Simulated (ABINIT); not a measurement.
# WSe2 (P6_3/mmc): one start, several treatments of the self-energy

How much does the gap of WSe2 (P6_3/mmc) depend on the approximation to the self-energy?

Main program and level: ABINIT 10.8.3; PBE and many-body steps on it, plane waves.

The database entry behind the starting cell differs from later determinations by our own check (a about 0.2 % long), so it need not match the best structure at ambient conditions.

## 1. The structure

Symmetry: P6_3/mmc, No. 194, hexagonal system. The conventional cell has a = 3.290 Å, b = 3.290 Å, c = 12.970 Å, α = 90.00°, β = 90.00°, γ = 120.00°. Nearest to W lie 6 Se at 2.53 Å. Nearest to Se lie 3 W at 2.53 Å. Farther neighbours and most contacts between anions are not listed.

Coordinates:

```cif
data_structure
_symmetry_space_group_name_H-M 'P6_3/mmc'
_symmetry_Int_Tables_number 194
_cell_length_a 3.2900
_cell_length_b 3.2900
_cell_length_c 12.9700
_cell_angle_alpha 90.000
_cell_angle_beta 90.000
_cell_angle_gamma 120.000
_cell_volume 121.58
loop_
_atom_site_label
_atom_site_type_symbol
_atom_site_symmetry_multiplicity
_atom_site_Wyckoff_symbol
_atom_site_fract_x
_atom_site_fract_y
_atom_site_fract_z
_atom_site_occupancy
W1 W 2 c 0.33333 0.66667 0.25000 1
Se1 Se 4 f 0.33333 0.66667 0.62100 1
```

The cell and positions come from the Crystallography Open Database and are kept as given unless a step says otherwise. Spin-orbit coupling is left out unless a step names it.

## 2. Empty states on the mesh, 3×3×1 mesh, 208 bands

This step: ABINIT 10.8.3; DFT, PBE, plane waves, norm-conserving pseudopotentials.

The sums over transitions need many empty states on a uniform mesh; this step solves for them.

run.abi reads:

```
acell 3*1.0 Angstrom
rprim 
  3.290000000028 -0.000000000007 0.000000000000
  -1.645000000008 2.849223578479 0.000000000000
  0.000000000000 0.000000000000 12.970000000000
ntypat 2
znucl 74 34
natom 6
typat 1 1 2 2 2 2
xred 
  0.333333333333 0.666666666667 0.250000000000
  0.666666666667 0.333333333333 0.750000000000
  0.333333333333 0.666666666667 0.621000000000
  0.666666666667 0.333333333333 0.121000000000
  0.333333333333 0.666666666667 0.879000000000
  0.666666666667 0.333333333333 0.379000000000
pp_dirpath "pseudos"
pseudos "W.upf, Se.upf"
ecut 58
ngkpt 3 3 1
nshiftk 1
shiftk 0 0 0
kptopt 1
chksymbreak 0
iscf -2
irdden 1
istwfk *1
nband 208
nbdbuf 18
tolwfr 1e-09
nstep 60
prtvol 0
indata_prefix "in"
outdata_prefix "out"
tmpdata_prefix "tmp"
```

The run is started by

```bash
$ OMP_NUM_THREADS=1 mpirun -n 3 abinit run.abi > log
```

Numbers of over 12 decimals in the logs are rounded to 6 here.

What it wrote:

```text
.Version 10.8.3 of ABINIT. v10.8.2 released Aug 2026.

 Symmetries : space group P6_3/m m c (#194); Bravais hP (primitive hexag.)
[... echo of the input left out ...]
== DATASET  1 ==================================================================
-   mpi_nproc: 3, omp_nthreads: 1 (-1 if OMP is not activated)

--- !DatasetInfo
iteration_state: {dtset: 1, }
dimensions: {natom: 6, nkpt: 3, mband: 208, nsppol: 1, nspinor: 1, nspden: 1, mpw: 17365, }
cutoff_energies: {ecut:  58.0, pawecutdg:  -1.0, }
[...]
2.29280    2.29939    2.29939    2.33218    2.33218    2.34275    2.34275    2.36612
   2.37853    2.38063    2.38171    2.38264    2.40453    2.40482    2.42228    2.42438
 prteigrs : prtvol=0 or 1, do not print more k-points.

== END DATASET(S) ==============================================================
================================================================================

 -outvars: echo values of variables after computation  --------
            nband         208
             nkpt           3
          spgroup         194
 [... the other variables as echoed above ...]

 Calculation completed.
```

Run time: 5.1 min. Hardware: 3 MPI ranks of Intel Xeon Platinum 8175M at 2.50GHz (Skylake/Cascade Lake), shared host; peak memory 0.55 GiB; 15 min of CPU time.

This step gave:

```yaml
gap: 1.330 eV
k_of_the_valence_top: 0, 0, 0
k_of_the_conduction_bottom: 0.3333, 0.3333, 0
least_direct_gap: 1.524 eV
k_points_computed: 3
lowest_point_of_the_top_converged_band_above_the_valence_top: 50.9841 eV
```

On this mesh the gap is 1.330 eV.

The density comes from a self-consistent run that is not shown.

## 3. Screening, 3×3×1 mesh, 190 bands, screening to 122.5 eV

The RPA dielectric matrix is built and inverted for each q.

This step: RPA screening on PBE, plane waves, norm-conserving pseudopotentials.

Changes to run.abi since step 2:

```diff
@@ -24,10 +24,11 @@
 chksymbreak 0
-iscf -2
-irdden 1
 istwfk *1
-nband 208
-nbdbuf 18
-tolwfr 1e-09
-nstep 60
-prtvol 0
+occopt 1
+irdwfk 1
+optdriver 3
+nband 190
+ecuteps 4.5
+inclvkb 2
+awtr 1
+symchi 1
 indata_prefix "in"
```

The run is started by

```bash
$ OMP_NUM_THREADS=1 mpirun -n 4 abinit run.abi > log
```

What it wrote:

```text
.Version 10.8.3 of ABINIT. v10.8.2 released Aug 2026.

 Symmetries : space group P6_3/m m c (#194); Bravais hP (primitive hexag.)
[... echo of the input left out ...]
== DATASET  1 ==================================================================
-   mpi_nproc: 4, omp_nthreads: 1 (-1 if OMP is not activated)

--- !DatasetInfo
iteration_state: {dtset: 1, }
dimensions: {natom: 6, nkpt: 3, mband: 190, nsppol: 1, nspinor: 1, nspden: 1, mpw: 17365, }
cutoff_energies: {ecut:  58.0, pawecutdg:  -1.0, }
electrons: {nelect:   1.24000000E+02, charge:   0.00000000E+00, occopt:   1.00000000E+00, tsmear:   1.00000000E-02, }

 SCREENING: Calculation of the susceptibility and dielectric matrices

 Based on a program developped by R.W. Godby, V. Olevano, G. Onida, and L. Reining.
 Incorporated in ABINIT by V. Olevano, G.-M. Rignanese, and M. Torrent.
.Using double precision arithmetic ; gwpc =  8

[... cell and pseudopotentials left out ...]
--------------------------------------------------------------------------------

 ==== K-mesh for the wavefunctions ====
 Number of points in the irreducible wedge :     3
[... list of points left out ...]
 Together with 24 symmetry operations and time-reversal symmetry
 yields     9 points in the full Brillouin Zone.

 ==== Q-mesh for the screening function ====
 Number of points in the irreducible wedge :     3
[... list of points left out ...]
 Together with 24 symmetry operations and time-reversal symmetry
 yields     9 points in the full Brillouin Zone.

 setmesh: FFT mesh size selected  =    24x   24x  108
          total number of points  =        62208

 vcoul_init : cutoff-mode = AUXILIARY_FUNCTION
 q-points for optical limit:   1
     1)      0.000010    0.000020    0.000030

- screening: taking advantage of time-reversal symmetry
- Maximum band index for partially occupied states nbvw = 62
- Remaining bands to be divided among processors   nbcw = 128
- Number of bands treated by each node ~32

 Number of electrons calculated from density =  124.0000; Expected =  124.0000
 average of density, n =  0.151134
 r_s =    1.1646
 omega_plasma =   37.5005 [eV]

 calculating chi0 at frequencies [eV] :
  1    0.000000E+00    0.000000E+00
  2    0.000000E+00    3.750049E+01

--------------------------------------------------------------------------------
  q-point number  1        q = ( 0.000000, 0.000000, 0.000000) [r.l.u.]
--------------------------------------------------------------------------------
[... chi0 elements left out ...]
 For q-point:  0.000010 0.000020 0.000030
  dielectric constant =  18.8131
  dielectric constant without local fields =  21.0159

  Average fulfillment of the sum rule on Im[epsilon] for q-point    1 :     41.87  [%]
[... wings left out ...]
  q-point number  2        q = ( 0.333333, 0.000000, 0.000000) [r.l.u.]
--------------------------------------------------------------------------------
[... chi0 elements left out ...]
  Average fulfillment of the sum rule on Im[epsilon] for q-point    2 :     39.81  [%]

 [... 1 further q-points ...]
```

Wall time 3.4 min (4 MPI ranks); peak memory 2.6 GiB; 14 min of CPU time.

Numbers from this step:

| Quantity | Value |
| --- | --- |
| ε∞ with local fields, on this mesh, along the program's q direction | 18.81 |
| the same without local fields | 21.02 |
| plasma frequency | 37.50 eV |
| plane waves in the screening matrix | 341 |

Local fields lower ε∞ by 10 %. On a Γ-centred mesh this coarse the value itself is usually too large, while a short band sum pulls it down.

## 4. G0W0, Godby-Needs plasmon pole

The self-energy is evaluated for the states that the input lists, and the levels follow from it, in one-shot runs by the linearised quasiparticle equation.

This step: G0W0 on PBE, plane waves, norm-conserving pseudopotentials.

Changes to run.abi since step 3:

```diff
@@ -27,8 +27,17 @@
 irdwfk 1
-optdriver 3
+optdriver 4
 nband 190
+gwcalctyp 0
+ecutsigx 58
+symsigma 1
+nkptgw 2
+kptgw 
+  0.0000000000 0.0000000000 0.0000000000
+  0.3333333333 0.3333333333 0.0000000000
+bdgw 
+  61 64
+  61 64
 ecuteps 4.5
-inclvkb 2
-awtr 1
-symchi 1
+irdscr 1
+ppmodel 1
 indata_prefix "in"
```

What it wrote:

```text
.Version 10.8.3 of ABINIT. v10.8.2 released Aug 2026.

 Symmetries : space group P6_3/m m c (#194); Bravais hP (primitive hexag.)
[... echo of the input left out ...]
== DATASET  1 ==================================================================
-   mpi_nproc: 4, omp_nthreads: 1 (-1 if OMP is not activated)

--- !DatasetInfo
iteration_state: {dtset: 1, }
dimensions: {natom: 6, nkpt: 3, mband: 190, nsppol: 1, nspinor: 1, nspden: 1, mpw: 17365, }
cutoff_energies: {ecut:  58.0, pawecutdg:  -1.0, }
electrons: {nelect:   1.24000000E+02, charge:   0.00000000E+00, occopt:   1.00000000E+00, tsmear:   1.00000000E-02, }

 SIGMA: Calculation of the GW corrections

 Based on a program developped by R.W. Godby, V. Olevano, G. Onida, and L. Reining.
 Incorporated in ABINIT by V. Olevano, G.-M. Rignanese, and M. Torrent.
.Using double precision arithmetic ; gwpc =  8

[... cell and pseudopotentials left out ...]
--------------------------------------------------------------------------------

 ==== K-mesh for the wavefunctions ====
 Number of points in the irreducible wedge :     3
[... list of points left out ...]
 Together with 24 symmetry operations and time-reversal symmetry
 yields     9 points in the full Brillouin Zone.

 ==== Q-mesh for screening function ====
 Number of points in the irreducible wedge :     3
[... list of points left out ...]
 Together with 24 symmetry operations and time-reversal symmetry
 yields     9 points in the full Brillouin Zone.

 vcoul_init : cutoff-mode = AUXILIARY_FUNCTION
 q-points for optical limit:   1
     1)      0.000010    0.000020    0.000030
 setmesh: FFT mesh size selected  =    40x   40x  180
          total number of points  =       288000

 Number of electrons calculated from density =  124.0000; Expected =  124.0000
 average of density, n =  0.151134
 r_s =    1.1646
 omega_plasma =   37.5005 [eV]

 === KS Band Gaps ===
  >>>> For spin  1
   Minimum direct gap =   1.5238 [eV], located at k-point      :   0.3333  0.3333  0.0000
   Fundamental gap    =   1.3302 [eV], Top of valence bands at :   0.0000  0.0000  0.0000
                                       Bottom of conduction at :   0.3333  0.3333  0.0000
 SIGMA fundamental parameters:
 PLASMON POLE MODEL  1
 number of plane-waves for SigmaX                17365
 number of plane-waves for SigmaC and W            341
 number of plane-waves for wavefunctions         17365
 number of bands                                   190
 number of independent spin polarizations            1
 number of spinorial components                      1
 number of k-points in IBZ                           3
 number of q-points in IBZ                           3
 number of symmetry operations                      24
 number of k-points in BZ                            9
 number of q-points in BZ                            9
 number of frequencies for dSigma/dE                 9
 frequency step for dSigma/dE [eV]                0.25
 number of omega for Sigma on real axis              0
 max omega for Sigma on real axis  [eV]           0.00
 zcut for avoiding poles [eV]                     0.10

 EPSILON^-1 parameters (SCR file):
 dimension of the eps^-1 matrix on file            341
 dimension of the eps^-1 matrix used               341
 number of plane-waves for wavefunctions         17365
 number of bands                                   190
 number of q-points in IBZ                           3
 number of frequencies                               2
 number of real frequencies                          1
 number of imag frequencies                          1

 matrix elements of self-energy operator (all in [eV])

 Perturbative Calculation

--- !SelfEnergy_ee
iteration_state: {dtset: 1, }
kpoint     : [   0.000,    0.000,    0.000, ]
spin       : 1
KS_gap     :    2.641
QP_gap     :    3.116
Delta_QP_KS:    0.476
data: !SigmaeeData |
     Band     E0 <VxcDFT>   SigX SigC(E0)      Z dSigC/dE  Sig(E)    E-E0       E
       61   8.758 -14.826 -17.379   2.327   0.803  -0.245 -15.008  -0.182   8.576
       62   9.827 -16.046 -16.694   1.013   0.795  -0.258 -15.756   0.289  10.117
       63  12.468 -15.994 -11.310  -3.729   0.801  -0.249 -15.229   0.765  13.233
       64  12.468 -15.994 -11.310  -3.729   0.801  -0.249 -15.229   0.765  13.233

--- !SelfEnergy_ee
iteration_state: {dtset: 1, }
kpoint     : [   0.333,    0.333,    0.000, ]
spin       : 1
KS_gap     :    1.524
QP_gap     :    2.140
Delta_QP_KS:    0.617
data: !SigmaeeData |
     Band     E0 <VxcDFT>   SigX SigC(E0)      Z dSigC/dE  Sig(E)    E-E0       E
       61   9.388 -14.952 -16.073   1.306   0.795  -0.258 -14.805   0.147   9.535
       62   9.634 -15.594 -16.603   1.287   0.794  -0.259 -15.373   0.221   9.855
       63  11.158 -16.260 -11.196  -4.005   0.791  -0.265 -15.422   0.838  11.995
       64  11.158 -16.260 -11.196  -4.005   0.791  -0.265 -15.422   0.838  11.995

== END DATASET(S) ==============================================================
================================================================================

 -outvars: echo values of variables after computation  --------
           etotal      0.0000000000E+00
            nband         190
             nkpt           3
          spgroup         194
 [... the other variables as echoed above ...]

 Calculation completed.
```

Wall time 31 s (4 MPI ranks); peak memory 2 GiB; 2 min of CPU time.

This step gave:

```yaml
g0w0_gap_on_the_points_computed: 1.878 eV
starting_gap_on_the_mesh: 1.330 eV
k_of_the_valence_top: 0, 0, 0
k_of_the_conduction_bottom: 0.3333, 0.3333, 0
z_at_the_valence_top: 0.795
z_at_the_conduction_bottom: 0.791
least_direct_g0w0_gap_on_the_computed_points: 2.140 eV
```

The gap on the mesh goes from 1.33 eV to 1.88 eV, a correction of +0.55 eV.

## 5. G0W0, Hybertsen-Louie plasmon pole

Changes to run.abi since step 4:

```diff
@@ -41,3 +41,3 @@
 irdscr 1
-ppmodel 1
+ppmodel 2
 indata_prefix "in"
```

What it wrote:

```text
.Version 10.8.3 of ABINIT. v10.8.2 released Aug 2026.

 Symmetries : space group P6_3/m m c (#194); Bravais hP (primitive hexag.)
[... echo of the input left out ...]
== DATASET  1 ==================================================================
-   mpi_nproc: 4, omp_nthreads: 1 (-1 if OMP is not activated)

--- !DatasetInfo
iteration_state: {dtset: 1, }
dimensions: {natom: 6, nkpt: 3, mband: 190, nsppol: 1, nspinor: 1, nspden: 1, mpw: 17365, }
cutoff_energies: {ecut:  58.0, pawecutdg:  -1.0, }
electrons: {nelect:   1.24000000E+02, charge:   0.00000000E+00, occopt:   1.00000000E+00, tsmear:   1.00000000E-02, }

 SIGMA: Calculation of the GW corrections

 Based on a program developped by R.W. Godby, V. Olevano, G. Onida, and L. Reining.
 Incorporated in ABINIT by V. Olevano, G.-M. Rignanese, and M. Torrent.
.Using double precision arithmetic ; gwpc =  8

[... cell and pseudopotentials left out ...]
--------------------------------------------------------------------------------

 ==== K-mesh for the wavefunctions ====
 Number of points in the irreducible wedge :     3
[... list of points left out ...]
 Together with 24 symmetry operations and time-reversal symmetry
 yields     9 points in the full Brillouin Zone.

 ==== Q-mesh for screening function ====
 Number of points in the irreducible wedge :     3
[... list of points left out ...]
 Together with 24 symmetry operations and time-reversal symmetry
 yields     9 points in the full Brillouin Zone.

 vcoul_init : cutoff-mode = AUXILIARY_FUNCTION
 q-points for optical limit:   1
     1)      0.000010    0.000020    0.000030
 setmesh: FFT mesh size selected  =    40x   40x  180
          total number of points  =       288000

 Number of electrons calculated from density =  124.0000; Expected =  124.0000
[...]
number of omega for Sigma on real axis              0
 max omega for Sigma on real axis  [eV]           0.00
 zcut for avoiding poles [eV]                     0.10

 EPSILON^-1 parameters (SCR file):
 dimension of the eps^-1 matrix on file            341
 dimension of the eps^-1 matrix used               341
 number of plane-waves for wavefunctions         17365
 number of bands                                   190
 number of q-points in IBZ                           3
 number of frequencies                               2
 number of real frequencies                          1
 number of imag frequencies                          1

 matrix elements of self-energy operator (all in [eV])

 Perturbative Calculation

--- !SelfEnergy_ee
iteration_state: {dtset: 1, }
kpoint     : [   0.000,    0.000,    0.000, ]
spin       : 1
KS_gap     :    2.641
QP_gap     :    3.182
Delta_QP_KS:    0.541
data: !SigmaeeData |
     Band     E0 <VxcDFT>   SigX SigC(E0)      Z dSigC/dE  Sig(E)    E-E0       E
       61   8.758 -14.826 -17.379   1.937   0.871  -0.148 -15.362  -0.536   8.221
       62   9.827 -16.046 -16.694   0.782   0.867  -0.154 -15.930   0.115   9.943
       63  12.468 -15.994 -11.310  -3.930   0.870  -0.149 -15.338   0.656  13.125
[...]
--- !SelfEnergy_ee
iteration_state: {dtset: 1, }
kpoint     : [   0.333,    0.333,    0.000, ]
spin       : 1
KS_gap     :    1.524
QP_gap     :    2.279
Delta_QP_KS:    0.755
data: !SigmaeeData |
     Band     E0 <VxcDFT>   SigX SigC(E0)      Z dSigC/dE  Sig(E)    E-E0       E
[...]
63  11.158 -16.260 -11.196  -4.133   0.863  -0.159 -15.456   0.804  11.961
       64  11.158 -16.260 -11.196  -4.133   0.863  -0.159 -15.456   0.804  11.961

== END DATASET(S) ==============================================================
================================================================================

 -outvars: echo values of variables after computation  --------
           etotal      0.0000000000E+00
            nband         190
             nkpt           3
          spgroup         194
 [... the other variables as echoed above ...]

 Calculation completed.
```

It took 32 s on 4 MPI ranks; peak memory 2 GiB; 2.1 min of CPU time.

This step gave:

* G0W0 gap on the points computed: 2.018 eV
* starting gap on the mesh: 1.330 eV
* k of the valence top: 0, 0, 0
* k of the conduction bottom: 0.3333, 0.3333, 0
* Z at the valence top: 0.867
* Z at the conduction bottom: 0.863
* least direct G0W0 gap on the computed points: 2.279 eV

Against G0W0 in ABINIT (3×3×1 mesh, 190 bands, screening to 122.5 eV, Godby-Needs plasmon pole), the gap moves by +0.140 eV.

## 6. G0W0, von der Linden-Horsch plasmon pole

Changes to run.abi since step 5:

```diff
@@ -41,3 +41,3 @@
 irdscr 1
-ppmodel 2
+ppmodel 3
 indata_prefix "in"
```

What it wrote:

```text
.Version 10.8.3 of ABINIT. v10.8.2 released Aug 2026.

 Symmetries : space group P6_3/m m c (#194); Bravais hP (primitive hexag.)
[... echo of the input left out ...]
== DATASET  1 ==================================================================
-   mpi_nproc: 4, omp_nthreads: 1 (-1 if OMP is not activated)

--- !DatasetInfo
iteration_state: {dtset: 1, }
dimensions: {natom: 6, nkpt: 3, mband: 190, nsppol: 1, nspinor: 1, nspden: 1, mpw: 17365, }
cutoff_energies: {ecut:  58.0, pawecutdg:  -1.0, }
[...]
Band     E0 <VxcDFT>   SigX SigC(E0)      Z dSigC/dE  Sig(E)    E-E0       E
[...]
63  11.158 -16.260 -11.196  -4.222   0.855  -0.170 -15.541   0.719  11.877
       64  11.158 -16.260 -11.196  -4.222   0.855  -0.170 -15.541   0.719  11.877

== END DATASET(S) ==============================================================
================================================================================

 -outvars: echo values of variables after computation  --------
           etotal      0.0000000000E+00
            nband         190
             nkpt           3
          spgroup         194
 [... the other variables as echoed above ...]

 Calculation completed.
```

The job ended after 26 s (4 MPI ranks; peak memory 2 GiB; 1.7 min of CPU time).

This step gave:

```yaml
g0w0_gap_on_the_points_computed: 1.993 eV
starting_gap_on_the_mesh: 1.330 eV
k_of_the_valence_top: 0, 0, 0
k_of_the_conduction_bottom: 0.3333, 0.3333, 0
least_direct_g0w0_gap_on_the_computed_points: 2.280 eV
```

Against G0W0 in ABINIT (3×3×1 mesh, 190 bands, screening to 122.5 eV, Godby-Needs plasmon pole), the gap moves by +0.115 eV.

(Continued in part 2 of 2.)

[Paths, hosts, dates, memory and timing lines, banners, echoed tables and standing remarks are left out of the program output.]

[Logs are printed without paths, hosts, clocks, repeated set-up lines and the standing remarks that a program may print on its own settings, such as how far it seeks lower states.]

[Runs of the session that timed out or met a known fault of the program may be left out.]

[Hosts, paths, dates, database ids (printed as entryN), source tags and the programs' standing remarks are cut or masked in the printed files.]

[G0W0 gaps are taken among the corrected bands and points alone; a level outside them can change the order at an edge.]

[Where the unnamed code stands beside ABINIT at settings called matched, ABINIT's density can come from a denser mesh and the files from another edition; pairs whose starting gaps differed by over 0.03 eV were left out, so agreement reads better than it is.]
